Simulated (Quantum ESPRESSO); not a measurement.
**Magnetic state of MnAu2 from several starts**

Does MnAu2 prefer parallel or opposed moments, or none?

Main program and level: Quantum ESPRESSO 7.5; PBE; plane waves with GBRV 1.5 PBE potentials, no spin-orbit coupling.

This is a report of a sequence of runs, with most program output left out.

## 1. The starting structure

It takes space group I4/mmm (No. 139, tetragonal). Conventional cell: a = 3.388 Å, b = 3.388 Å, c = 8.755 Å, α = 90.00°, β = 90.00°, γ = 90.00°. Mn has 10 Au at 2.78 to 2.97 Å nearest. Nearest to Au lie 5 Mn at 2.78 to 2.97 Å and 5 Au at 2.81 to 2.86 Å. Farther neighbours are not listed.

Structure file:

```cif
data_structure
_symmetry_space_group_name_H-M 'P 1'
_symmetry_Int_Tables_number 1
_cell_length_a 4.9904
_cell_length_b 4.9904
_cell_length_c 4.9904
_cell_angle_alpha 140.310
_cell_angle_beta 140.310
_cell_angle_gamma 57.383
_cell_volume 50.26
loop_
_atom_site_label
_atom_site_type_symbol
_atom_site_fract_x
_atom_site_fract_y
_atom_site_fract_z
_atom_site_occupancy
Mn1 Mn 0.00000 0.00000 0.00000 1
Au2 Au 0.66033 0.66033 0.00000 1
Au3 Au 0.33967 0.33967 0.00000 1
```

The cell comes from Materials Project 2023-11-01, a database of computed structures, and need not be the stable phase.

## 2. Run 1 (ferro +)

The signs are those of the starting moments on the seeded atoms, the atoms that are given a moment.

Contents of pw.in:

```
&CONTROL
  calculation = 'scf'
  prefix = 'pwscf'
  outdir = './tmp'
  pseudo_dir = './pseudo'
  disk_io = 'nowf'
/
&SYSTEM
  ibrav = 0
  celldm(1) = 8
  nat = 3
  ntyp = 2
  ecutwfc = 40
  ecutrho = 280
  nbnd = 28
  occupations = 'smearing'
  smearing = 'fd'
  degauss = 0.00367493
  nspin = 2
  starting_magnetization(1) = 0.2333
  starting_magnetization(2) = 0
/
&ELECTRONS
  conv_thr = 6d-09
  electron_maxstep = 150
  mixing_beta = 0.3
/
ATOMIC_SPECIES
Mn     54.9380 mn_pbe_v1.5.uspp.F.UPF
Au    196.9666 au_pbe_v1.uspp.F.UPF
CELL_PARAMETERS alat
  -0.4001773610746    0.4001773610746    1.0340716702279
   0.4001773610746   -0.4001773610746    1.0340716702279
   0.4001773610746    0.4001773610746   -1.0340716702279
ATOMIC_POSITIONS crystal
Mn      0.0000000000    0.0000000000    0.0000000000
Au      0.6603277800    0.6603277800    0.0000000000
Au      0.3396722200    0.3396722200    0.0000000000
K_POINTS automatic
12 12 12 0 0 0
```

The run is started by

```console
$ OMP_NUM_THREADS=1 mpirun -n 4 pw.x -nk 4 -in pw.in > pw.out
```

The job ended after 76 s (4 MPI ranks of Intel Xeon 6975P-C (Granite Rapids), shared host; peak memory 0.75 GiB; 5 min of CPU time).

Spin moment in the atom's sphere by atom:

| atom | spin moment in the atom's sphere (μB) |
| --- | --- |
| Mn1 | 3.91 |
| Au2 | 0.05 |
| Au3 | 0.05 |

Numbers from this step:

```yaml
smearing_term_ts: 0.006689 eV
magnetization: 4.033 μB
absolute_magnetization: 4.327 μB
final_state: ferromagnetic
```

Spin density in the ac plane of the conventional cell at fractional y = 0.000, with atoms of Mn and Au within 0.2 Å of it.

Ten even steps from '0' (0.0 e/Å³) to '9' (5.7 e/Å³), each cell a mean:
```
85200000000136
11000000000001
00000000000000
00000000000000
00000000000000
00000000000000
00000000000000
00000000000000
00000000000000
00000000000000
00000000000000
00000000000000
00000000000000
00000000000000
00000000000000
00000000000000
00000000000000
00000000000000
00000000000000
00000000000000
00000000000000
00000000000000
43100000000013
98300000000148
```
Columns run along a (3.4 Å), rows up along c (8.8 Å), edges of the conventional cell, whose origin can differ from the input's. Atoms in or near the plane, at fractional coordinates: Mn at (0.00, 0.00), Au at (0.00, 0.66), Au at (0.00, 0.34).

Valence density in the ac plane of the conventional cell at fractional y = 0.000, with atoms of Mn and Au within 0.2 Å of it. It is the smooth field of the valence electrons, not physical close to the nuclei.

Ten steps, logarithmic in the rise over the least value, from '0' (0 e/Å³) to '9' (16 e/Å³), each cell a mean:
```
99731000002489
66320000001246
21100000000012
00000000000000
11100000000111
43321000001234
65532100012456
76643100023566
76643100023566
55432100012455
33221000001233
21110000000111
22110000001122
44321000012344
66542100013456
76653100023566
66542100013566
55431000012345
22210000001122
11000000000001
11000000000001
43210000000123
88531000001368
99741000002589
```
Columns run along a (3.4 Å), rows up along c (8.8 Å), edges of the conventional cell, whose origin can differ from the input's. Atoms in or near the plane, at fractional coordinates: Mn at (0.00, 0.00), Au at (0.00, 0.66), Au at (0.00, 0.34).

## 3. Run 2, typed as antiferro q=(1/2,1/2,1/2) +−

This order needs a doubled cell of 6 atoms. The wavevector q is in fractions of the reciprocal vectors of the crystal's primitive cell, as the cells of these inputs are built from it; moments change sign between cells as cos(2π q·R).

Contents of pw.in:

```
&CONTROL
  calculation = 'scf'
  prefix = 'pwscf'
  outdir = './tmp'
  pseudo_dir = './pseudo'
  disk_io = 'nowf'
/
&SYSTEM
  ibrav = 0
  celldm(1) = 8
  nat = 6
  ntyp = 3
  ecutwfc = 40
  ecutrho = 280
  nbnd = 48
  occupations = 'smearing'
  smearing = 'fd'
  degauss = 0.00367493
  nspin = 2
  starting_magnetization(1) = 0.2333
  starting_magnetization(2) = -0.2333
  starting_magnetization(3) = 0
/
&ELECTRONS
  conv_thr = 1.2d-08
  electron_maxstep = 150
  mixing_beta = 0.3
/
ATOMIC_SPECIES
Mn1    54.9380 mn_pbe_v1.5.uspp.F.UPF
Mn2    54.9380 mn_pbe_v1.5.uspp.F.UPF
Au    196.9666 au_pbe_v1.uspp.F.UPF
CELL_PARAMETERS alat
  -0.8003547221493    0.8003547221493    2.0681433404558
   0.0000000000000    0.0000000000000    2.0681433404558
   0.0000000000000    0.8003547221493    0.0000000000000
ATOMIC_POSITIONS crystal
Mn1     0.0000000000    0.0000000000    0.0000000000
Mn2     0.5000000000    0.0000000000    0.0000000000
Au      0.0000000000    0.6603277800    0.0000000000
Au      0.5000000000    0.6603277800    0.0000000000
Au      0.0000000000    0.3396722200    0.0000000000
Au      0.5000000000    0.3396722200    0.0000000000
K_POINTS automatic
6 12 12 0 0 0
```

Wall time 3.6 min (4 MPI ranks); peak memory 1.2 GiB.

Spin moment in the atom's sphere by atom:

| atom | spin moment in the atom's sphere (μB) |
| --- | --- |
| Mn1 | 3.99 |
| Mn2 | -3.99 |
| Au3 | -0.05 |
| Au4 | 0.05 |
| Au5 | -0.05 |
| Au6 | 0.05 |

Numbers from this step:

```
smearing term TS       : 0.01978 eV
magnetization          : 0 μB
absolute magnetization : 8.799 μB
final state            : antiferromagnetic
```

Spin density in the ab plane at fractional z = 0.000, with atoms of Mn and Au within 0.2 Å of it.

Values in e/Å³, 13 rows by 16 columns, each cell a mean:
```
 4.2  2.0  0.1  0.0  0.0  0.0  0.0 -0.8 -4.2 -2.0 -0.1  0.0  0.0  0.0  0.0  0.8
 0.5  1.3  0.5  0.1  0.0  0.0  0.0  0.0 -0.5 -1.3 -0.5 -0.1  0.0  0.0  0.0  0.0
 0.0  0.1  0.3  0.1  0.0  0.0  0.0  0.0  0.0 -0.1 -0.3 -0.1  0.0  0.0  0.0  0.0
 0.0  0.0  0.0  0.1  0.0  0.0  0.0  0.0  0.0  0.0  0.0 -0.1  0.0  0.0  0.0  0.0
 0.0  0.0  0.0  0.0  0.0  0.0  0.0  0.0  0.0  0.0  0.0  0.0  0.0  0.0  0.0  0.0
 0.0  0.0  0.0  0.0  0.0  0.0  0.0  0.0  0.0  0.0  0.0  0.0  0.0  0.0  0.0  0.0
 0.0  0.0  0.0  0.0  0.0  0.0  0.0  0.0  0.0  0.0  0.0  0.0  0.0  0.0  0.0  0.0
 0.0  0.0  0.0  0.0  0.0  0.0  0.0  0.0  0.0  0.0  0.0  0.0  0.0  0.0  0.0  0.0
 0.0  0.0  0.0  0.0  0.0  0.0  0.0  0.0  0.0  0.0  0.0  0.0  0.0  0.0  0.0  0.0
 0.0  0.0  0.0  0.0 -0.1 -0.1  0.0  0.0  0.0  0.0  0.0  0.0  0.1  0.1  0.0  0.0
 0.0  0.0  0.0  0.0 -0.1 -0.3 -0.4 -0.1  0.0  0.0  0.0  0.0  0.1  0.3  0.4  0.1
 0.2  0.0  0.0  0.0  0.0 -0.2 -1.5 -1.7 -0.2  0.0  0.0  0.0  0.0  0.2  1.5  1.7
 3.0  0.2  0.0  0.0  0.0  0.0 -0.6 -4.3 -3.0 -0.2  0.0  0.0  0.0  0.0  0.6  4.3
```
Columns run along a (10.0 Å), rows up along b (8.8 Å). Atoms in or near the plane, at fractional coordinates: Mn at (0.00, 0.00), Mn at (0.50, 0.00), Au at (0.00, 0.66), Au at (0.50, 0.66), Au at (0.00, 0.34), Au at (0.50, 0.34).

Valence density in the ab plane at fractional z = 0.000, with atoms of Mn and Au within 0.2 Å of it. It is the smooth field of the valence electrons, not physical close to the nuclei.

Ten steps, logarithmic in the rise over the least value, from '0' (0 e/Å³) to '9' (17 e/Å³), each cell a mean:
```
9973000110003899730001100038
7996200121100379962001211003
2687410123210026874101232100
0245420124442002454201244420
1012321024554310123210245543
3100110013566531001100135665
5310000001356653100000013566
6531000000146765310000001467
7653100110024676531001100246
6665210122112466652101221124
4565421133321245654211333212
1355431124543113554311245431
2124432113555421244321135554
4212232102466542122321024665
6421111101356664211111013566
7642001100135676420011001356
6654100000013566541000000135
5665310010001356653100100013
3555421012100135554210121001
0245431013431002454310134310
0023332113575200233321135752
3001222101589730012221015897
8300011100269983000111002699
9830000000037998300000000379
```
Columns run along a (10.0 Å), rows up along b (8.8 Å). Atoms in or near the plane, at fractional coordinates: Mn at (0.00, 0.00), Mn at (0.50, 0.00), Au at (0.00, 0.66), Au at (0.50, 0.66), Au at (0.00, 0.34), Au at (0.50, 0.34).

## 4. Run 3, typed as antiferro q=(0,1/2,0) +−

This order needs a doubled cell of 6 atoms.

Contents of pw.in:

```
&CONTROL
  calculation = 'scf'
  prefix = 'pwscf'
  outdir = './tmp'
  pseudo_dir = './pseudo'
  disk_io = 'nowf'
/
&SYSTEM
  ibrav = 0
  celldm(1) = 8
  nat = 6
  ntyp = 3
  ecutwfc = 40
  ecutrho = 280
  nbnd = 48
  occupations = 'smearing'
  smearing = 'fd'
  degauss = 0.00367493
  nspin = 2
  starting_magnetization(1) = 0.2333
  starting_magnetization(2) = -0.2333
  starting_magnetization(3) = 0
/
&ELECTRONS
  conv_thr = 1.2d-08
  electron_maxstep = 150
  mixing_beta = 0.3
/
ATOMIC_SPECIES
Mn1    54.9380 mn_pbe_v1.5.uspp.F.UPF
Mn2    54.9380 mn_pbe_v1.5.uspp.F.UPF
Au    196.9666 au_pbe_v1.uspp.F.UPF
CELL_PARAMETERS alat
  -0.4001773610746    0.4001773610746    1.0340716702279
   0.8003547221493   -0.8003547221493    2.0681433404558
   0.4001773610746    0.4001773610746   -1.0340716702279
ATOMIC_POSITIONS crystal
Mn1     0.0000000000    0.0000000000    0.0000000000
Mn2     0.0000000000    0.5000000000    0.0000000000
Au      0.6603277800    0.3301638900    0.0000000000
Au      0.6603277800    0.8301638900    0.0000000000
Au      0.3396722200    0.1698361100    0.0000000000
Au      0.3396722200    0.6698361100    0.0000000000
K_POINTS automatic
12 6 12 0 0 0
```

It took 8.4 min on 4 MPI ranks; peak memory 1.8 GiB.

Spin moment in the atom's sphere by atom:

| atom | spin moment in the atom's sphere (μB) |
| --- | --- |
| Mn1 | 3.95 |
| Mn2 | -3.95 |
| Au3 | -0.02 |
| Au4 | 0.02 |
| Au5 | 0.02 |
| Au6 | -0.02 |

Numbers from this step:

```yaml
smearing_term_ts: 0.02953 eV
magnetization: 0 μB
absolute_magnetization: 8.596 μB
final_state: antiferromagnetic
```

## 5. Run 4 (antiferro q=(0,0,1/2) +−)

This order needs a doubled cell of 6 atoms.

Contents of pw.in:

```
&CONTROL
  calculation = 'scf'
  prefix = 'pwscf'
  outdir = './tmp'
  pseudo_dir = './pseudo'
  disk_io = 'nowf'
/
&SYSTEM
  ibrav = 0
  celldm(1) = 8
  nat = 6
  ntyp = 3
  ecutwfc = 40
  ecutrho = 280
  nbnd = 48
  occupations = 'smearing'
  smearing = 'fd'
  degauss = 0.00367493
  nspin = 2
  starting_magnetization(1) = 0.2333
  starting_magnetization(2) = -0.2333
  starting_magnetization(3) = 0
/
&ELECTRONS
  conv_thr = 1.2d-08
  electron_maxstep = 150
  mixing_beta = 0.3
/
ATOMIC_SPECIES
Mn1    54.9380 mn_pbe_v1.5.uspp.F.UPF
Mn2    54.9380 mn_pbe_v1.5.uspp.F.UPF
Au    196.9666 au_pbe_v1.uspp.F.UPF
CELL_PARAMETERS alat
  -0.4001773610746    0.4001773610746    1.0340716702279
   0.4001773610746   -0.4001773610746    1.0340716702279
   0.8003547221493    0.8003547221493   -2.0681433404558
ATOMIC_POSITIONS crystal
Mn1     0.0000000000    0.0000000000    0.0000000000
Mn2     0.0000000000    0.0000000000    0.5000000000
Au      0.6603277800    0.6603277800    0.0000000000
Au      0.6603277800    0.6603277800    0.5000000000
Au      0.3396722200    0.3396722200    0.0000000000
Au      0.3396722200    0.3396722200    0.5000000000
K_POINTS automatic
12 12 6 0 0 0
```

Elapsed: 5.1 min, on 4 MPI ranks; peak memory 1.3 GiB; 20 min of CPU time.

This step gave:

* smearing term TS: 0.02854 eV
* magnetization: 0 μB
* absolute magnetization: 8.545 μB
* final state: antiferromagnetic
* largest moment: 3.968 μB

## 6. Start 5: no spin polarisation

Contents of pw.in:

```
&CONTROL
  calculation = 'scf'
  prefix = 'pwscf'
  outdir = './tmp'
  pseudo_dir = './pseudo'
  disk_io = 'nowf'
/
&SYSTEM
  ibrav = 0
  celldm(1) = 8
  nat = 3
  ntyp = 2
  ecutwfc = 40
  ecutrho = 280
  nbnd = 26
  occupations = 'smearing'
  smearing = 'fd'
  degauss = 0.00367493
/
&ELECTRONS
  conv_thr = 6d-09
  electron_maxstep = 150
  mixing_beta = 0.3
/
ATOMIC_SPECIES
Mn     54.9380 mn_pbe_v1.5.uspp.F.UPF
Au    196.9666 au_pbe_v1.uspp.F.UPF
CELL_PARAMETERS alat
  -0.4001773610746    0.4001773610746    1.0340716702279
   0.4001773610746   -0.4001773610746    1.0340716702279
   0.4001773610746    0.4001773610746   -1.0340716702279
ATOMIC_POSITIONS crystal
Mn      0.0000000000    0.0000000000    0.0000000000
Au      0.6603277800    0.6603277800    0.0000000000
Au      0.3396722200    0.3396722200    0.0000000000
K_POINTS automatic
12 12 12 0 0 0
```

It took 43 s on 4 MPI ranks; peak memory 0.49 GiB; 2.9 min of CPU time.

Numbers from this step:

```
smearing term TS : 0.07959 eV
final state      : non-magnetic (no spin polarisation)
```

## 7. Energies of the orders

An order is kept where moments of 0.15 μB or more survive with the typed signs; meshes match where a doubled cell samples the same k points as the first cell.

Orders:

| start | final state | typed order kept | energy over the lowest (meV a seeded atom) | largest site moment (μB) | net moment (μB a cell of the first run) | mesh matched | CPU time (s) |
| --- | --- | --- | --- | --- | --- | --- | --- |
| ferro + | ferromagnetic | yes | 0 | 3.907 | 4.033 | yes | 303 |
| antiferro q=(1/2,1/2,1/2) +- | antiferromagnetic | yes | 84.01 | 3.988 | 0 | yes | 865.9 |
| antiferro q=(0,1/2,0) +- | antiferromagnetic | yes | 137.7 | 3.954 | 0 | yes | 2021 |
| antiferro q=(0,0,1/2) +- | antiferromagnetic | yes | 167 | 3.968 | 0 | yes | 1222 |
| no spin polarisation | non-magnetic | - | 2025 | 0 | 0 | yes | 171.4 |

## 8. Outcome

```yaml
lowest_state_found: ferromagnetic (from ferro +)
largest_site_moment: 3.91 μB
next_state_with_moments: antiferromagnetic, 84.0 meV a seeded atom higher
state_without_moments: 2025 meV a seeded atom higher
```

What this shows: Forming the moments gains more than four times the spread of the orders, as local moments do. Only these 5 starts were compared; other wavevectors, canted and longer-period orders were not.

[Logs and program files are shortened in this print: banners, set-up blocks, solver, clock and traceback lines can be left out without a mark of their own.]

[Logs are printed without paths, hosts, clocks, repeated set-up lines and the standing remarks that a program may print on its own settings, such as how far it seeks lower states.]

[Hosts, paths, dates, database ids (printed as entryN), source tags and the programs' standing remarks are cut or masked in the printed files.]

[Where a cell is said to come from a database of computed structures, the database is the Materials Project.]
